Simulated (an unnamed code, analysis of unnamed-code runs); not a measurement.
# A hop of S in LaSF (P4/nmm), charge 0, part 4 of 4

Wanted: path and barrier of a jump of S in LaSF (P4/nmm) at charge 0. The case: V_S hop (4.1 Å), in a cell of 48 host atoms with 1 S taken out.

unnamed code; plane-wave PAW DFT, r2SCAN; nudged elastic band between two relaxed defect structures.

So far, barrier forward (eV): step 5 (nudged elastic band, charge 0, r2SCAN) 2.51; step 7 (barrier from single points, r2SCAN, denser k-mesh) 2.78.

**9. Band with another choice: wide smearing**

A wide smearing tests how much the barrier leans on the occupations.

This step: plane-wave PAW DFT, r2SCAN; nudged elastic band between two relaxed defect structures.

File q0.try0/input.yaml:

```yaml
crystal:
  lattice:
    - [8.10939414, 0.0, 0.0]
    - [0.0, 8.10939414, 0.0]
    - [0.0, 0.0, 13.94175398]
  atoms:
    - { symbol: La, position: [-0.00030833, 0.24984059, 0.37980822] }
    - { symbol: La, position: [0.24915733, -0.00068973, 0.11921813] }
    - { symbol: S, position: [0.25120303, 0.00134348, 0.3295609] }
    - { symbol: S, position: [-0.00032133, 0.24984602, 0.17351074] }
    - { symbol: F, position: [0.24548228, 0.24984524, 0.00034314] }
    - { symbol: F, position: [-0.0003212, -0.00197691, -0.00714527] }
    - { symbol: La, position: [-0.00031936, 0.24983757, 0.88162181] }
    - { symbol: La, position: [0.24035254, -0.0094772, 0.61160528] }
    - { symbol: S, position: [0.2614264, 0.01159452, 0.81908557] }
    - { symbol: S, position: [-0.00031796, 0.24985069, 0.67198384] }
    - { symbol: F, position: [0.26719263, 0.24983088, 0.51622497] }
    - { symbol: F, position: [-0.00031237, -0.00261372, 0.50087488] }
    - { symbol: La, position: [-0.00032356, 0.74983581, 0.37630152] }
    - { symbol: La, position: [0.24916426, 0.50035026, 0.11921528] }
    - { symbol: S, position: [0.25121679, 0.4983186, 0.32956503] }
    - { symbol: S, position: [-0.00031689, 0.74984576, 0.17073217] }
    - { symbol: F, position: [0.24787304, 0.74981768, -0.00715162] }
    - { symbol: F, position: [-0.00032106, 0.50165314, -0.00715431] }
    - { symbol: La, position: [-0.00031969, 0.74983297, 0.88462597] }
    - { symbol: La, position: [0.24035683, 0.50916015, 0.61159053] }
    - { symbol: S, position: [0.26145884, 0.48805128, 0.81906769] }
    - { symbol: S, position: [-0.00032285, 0.74984242, 0.67526776] }
    - { symbol: F, position: [0.24728346, 0.74984565, 0.50086384] }
    - { symbol: F, position: [-0.00031101, 0.50230377, 0.50086209] }
    - { symbol: La, position: [0.49968379, 0.2498326, 0.38220191] }
    - { symbol: La, position: [0.75021491, -0.00068969, 0.11921892] }
    - { symbol: S, position: [0.74817651, 0.00134698, 0.32956486] }
    - { symbol: S, position: [0.49968803, 0.24983096, 0.17103109] }
    - { symbol: F, position: [0.75388658, 0.24984595, 0.00033694] }
    - { symbol: F, position: [0.49967604, -0.0043713, 0.00033948] }
    - { symbol: La, position: [0.49968026, 0.24982762, 0.90167717] }
    - { symbol: La, position: [0.75901058, -0.00947599, 0.61160247] }
    - { symbol: S, position: [0.73791732, 0.01159473, 0.81908374] }
    - { symbol: F, position: [0.73217209, 0.24983553, 0.51622676] }
    - { symbol: F, position: [0.49968437, 0.01758733, 0.51630543] }
    - { symbol: La, position: [0.49967809, 0.74984768, 0.37977037] }
    - { symbol: La, position: [0.75020943, 0.50034933, 0.11921539] }
    - { symbol: S, position: [0.74816425, 0.4983173, 0.32956767] }
    - { symbol: S, position: [0.49968513, 0.7498332, 0.17350019] }
    - { symbol: F, position: [0.75149491, 0.74981924, -0.00715266] }
    - { symbol: F, position: [0.49967502, 0.50402832, 0.00033766] }
    - { symbol: La, position: [0.49968027, 0.74982407, 0.88161815] }
    - { symbol: La, position: [0.75900655, 0.50915738, 0.61158959] }
    - { symbol: S, position: [0.73788825, 0.48805565, 0.81906818] }
    - { symbol: S, position: [0.4996811, 0.7498545, 0.67196948] }
    - { symbol: F, position: [0.75208413, 0.74984269, 0.50086415] }
    - { symbol: F, position: [0.49968151, 0.48208025, 0.51631243] }
basis:
  ecutwfc: 500
  xc_grid: 2
hamiltonian:
  xc: r2scan
kpoints:
  mp_grid: { grid: [1, 1, 1] }
scf:
  occupations: { method: gaussian, width: 0.2 }
  max_iter: 100
output:
  forces: true
neb:
  images: 5
  f_tol: 0.05
  climbing: true
  initial_path: linear
  max_iterations: 30
  order_check: false
  final_atoms:
    - { symbol: La, position: [-0.00076463, 0.24989919, 0.38220577] }
    - { symbol: La, position: [0.24974342, -0.0006524, 0.11919642] }
[... 4 atom lines left out ...]
    - { symbol: La, position: [-0.00074029, 0.24977573, 0.90166786] }
[... 2 atom lines left out ...]
    - { symbol: S, position: [-0.50071474, 0.24989566, 0.67198142] }
[... 1 atom line left out ...]
    - { symbol: F, position: [-0.00073469, 0.01799179, 0.51648878] }
[... 11 atom lines left out ...]
    - { symbol: F, position: [-0.00073663, 0.48193154, 0.51628215] }
[... 6 atom lines left out ...]
    - { symbol: La, position: [0.49926903, 0.24977585, 0.88162893] }
    - { symbol: La, position: [0.7399158, -0.00943659, 0.61160164] }
    - { symbol: S, position: [0.76103288, 0.01159879, 0.81904751] }
    - { symbol: F, position: [0.76657747, 0.24985299, 0.51610274] }
    - { symbol: F, position: [0.49925248, -0.00260768, 0.50088993] }
[... 7 atom lines left out ...]
    - { symbol: La, position: [0.73993149, 0.50917018, 0.61153974] }
    - { symbol: S, position: [0.76102353, 0.4880412, 0.81907489] }
[... 2 atom lines left out ...]
    - { symbol: F, position: [0.49926267, 0.50229072, 0.50087209] }
```

On the command line:

```sh
$ dft run input.yaml --threads 8 --pin off --max-ram 14131MiB --backend cpu --events-out ev --progress --plain --runs-dir out
```

Numbers of over 12 decimals in the logs are rounded to 6 here.

What it wrote:

```text
[...]
parallel-image band execution: 5 concurrent image workers
NEB image 0
Crystal: 47 atoms, lattice volume = 916.841 Å³
Basis set: ecut = 500 eV, 23179 PW (Γ), exchange–correlation on 120×120×216 points (8 copies of the dense FFT grid, shifted against one another)
Bands: 236, of which v1, the nominal top of the filled ones, is band 189 counted from 1 (188 counted from 0)
Symmetry: 1 space group operations
k-points: 1
[...]
SCF iter   1: F=-126891.150807 eV  HF=-126892.412186 eV  |F-HF|=1.26e0  |Δ(HF+E_count)|=         —  Δρ=1.10e-2  dr2=2.66e0  dr2_τ=6.80e-1  ethr=1.77e-3  ⟨swp⟩=7.0  Hψ=1097  notcnv=0
[...]
SCF iter  11: F=-126892.851271 eV  HF=-126892.851271 eV  |F-HF|=1.32e-8  |Δ(HF+E_count)|=   7.58e-8  Δρ=2.49e-6  dr2=3.33e-8  dr2_τ=3.35e-9  ethr=2.65e-11  ⟨swp⟩=5.0  Hψ=829  notcnv=0
SCF 1 converged in 11 iterations: F = -126892.851271 eV  dr2 = 3.33e-8
[...]
NEB image 6
[...]
SCF 2 converged in 11 iterations: F = -126892.851243 eV  dr2 = 3.39e-8
[...]
NEB end point (image 0): max|allowed force component| = 2.507e-2 eV/Å (the criterion of neb.relax_end_points is 1.000e-2)
NEB end point (image 6): max|allowed force component| = 2.514e-2 eV/Å (the criterion of neb.relax_end_points is 1.000e-2)
NEB image 1
[...]
SCF 3 converged in 11 iterations: F = -126891.594091 eV  dr2 = 1.85e-8
NEB image 2
[...]
- { symbol: F, position: [0.007712, 0.002375, -0.003987] }
    - { symbol: La, position: [-0.010719, 0.249837, 0.886633] }
    - { symbol: La, position: [0.249474, -0.018792, 0.607902] }
    - { symbol: S, position: [0.249470, 0.026211, 0.808684] }
    - { symbol: S, position: [-0.250536, 0.249840, 0.718312] }
    - { symbol: F, position: [0.249521, 0.249840, 0.544924] }
    - { symbol: F, position: [8.747894948188474e-5, 0.019537, 0.510552] }
    - { symbol: La, position: [0.000282, 0.749842, 0.371844] }
    - { symbol: La, position: [0.249459, 0.496150, 0.117458] }
    - { symbol: S, position: [0.249465, 0.494612, 0.331198] }
    - { symbol: S, position: [0.004500, 0.749840, 0.170206] }
    - { symbol: F, position: [0.249455, 0.749838, -0.007130] }
    - { symbol: F, position: [0.007712, 0.497303, -0.003987] }
    - { symbol: La, position: [0.002902, 0.749840, 0.884910] }
    - { symbol: La, position: [0.249474, 0.518469, 0.607904] }
    - { symbol: S, position: [0.249470, 0.473467, 0.808685] }
    - { symbol: S, position: [0.003463, 0.749839, 0.670414] }
    - { symbol: F, position: [0.249462, 0.749837, 0.497109] }
    - { symbol: F, position: [8.703076015577921e-5, 0.480141, 0.510553] }
[...]
- { symbol: La, position: [0.498656, 0.749841, 0.371849] }
    - { symbol: La, position: [0.749458, 0.502278, 0.116122] }
    - { symbol: S, position: [0.749470, 0.501336, 0.324628] }
    - { symbol: S, position: [0.494419, 0.749840, 0.170210] }
    - { symbol: F, position: [0.749449, 0.749838, 0.010330] }
    - { symbol: F, position: [0.491200, 0.497300, -0.003985] }
    - { symbol: La, position: [0.496019, 0.749839, 0.884912] }
    - { symbol: La, position: [0.749464, 0.518359, 0.607521] }
    - { symbol: S, position: [0.749463, 0.534398, 0.834387] }
    - { symbol: S, position: [0.495468, 0.749839, 0.670419] }
    - { symbol: F, position: [0.749471, 0.749839, 0.490595] }
    - { symbol: F, position: [0.498848, 0.480197, 0.510540] }
[key lines of the parts left out:]
SCF converged after 2 iterations
Free energy (F): -126890.345777 eV
Fermi energy:    10.943427 eV
```

It took 17 min on 8 threads of Arm Neoverse N1, shared host; peak memory 6 GiB; 85 min of CPU time.

The run converged with other settings, drawn as a test and not checked for convergence; the results below rest on the first set.

What was changed: wide smearing.

Its highest image lies 2.51 eV above the start; the sound band gave 2.51 eV.

Here the change did no harm: 2.505 eV against the band's 2.509 eV.

**10. What came out**

```yaml
barrier_forward: 2.51 eV
barrier_backward: 2.51 eV
end_less_start: 0.00 eV
hop_length: 4.06 Å
band_iterations_as_the_log_counts_them: 8
barrier_from_single_points_r2scan_denser_k_mesh: 2.78 eV
```

What this shows: The top of the band lies 2.51 eV above the start and 2.51 eV above the end, which are alike in energy and neighbours. On the mesh of more k-points the top lies 2.78 eV above the start and 2.78 eV above the end, so the band's own sampling is not converged. At the top S10 stands 2.67 Å from its nearest La, 0.25 Å closer than at the start. The order of the top as a saddle was not checked for all atoms, so a bent path could be lower. Limits: sampling at the zone centre alone can move energies of charged and open-shell states by tenths of an eV or more in cells of this size; periodic copies of the defect are only 8.1 Å apart; spin–orbit coupling, which can matter with heavy atoms, is left out.

[Logs are printed without paths, hosts, clocks, repeated set-up lines and the standing remarks that a program may print on its own settings, such as how far it seeks lower states.]

[Hosts, paths, dates, database ids (printed as entryN), source tags and the programs' standing remarks are cut or masked in the printed files.]
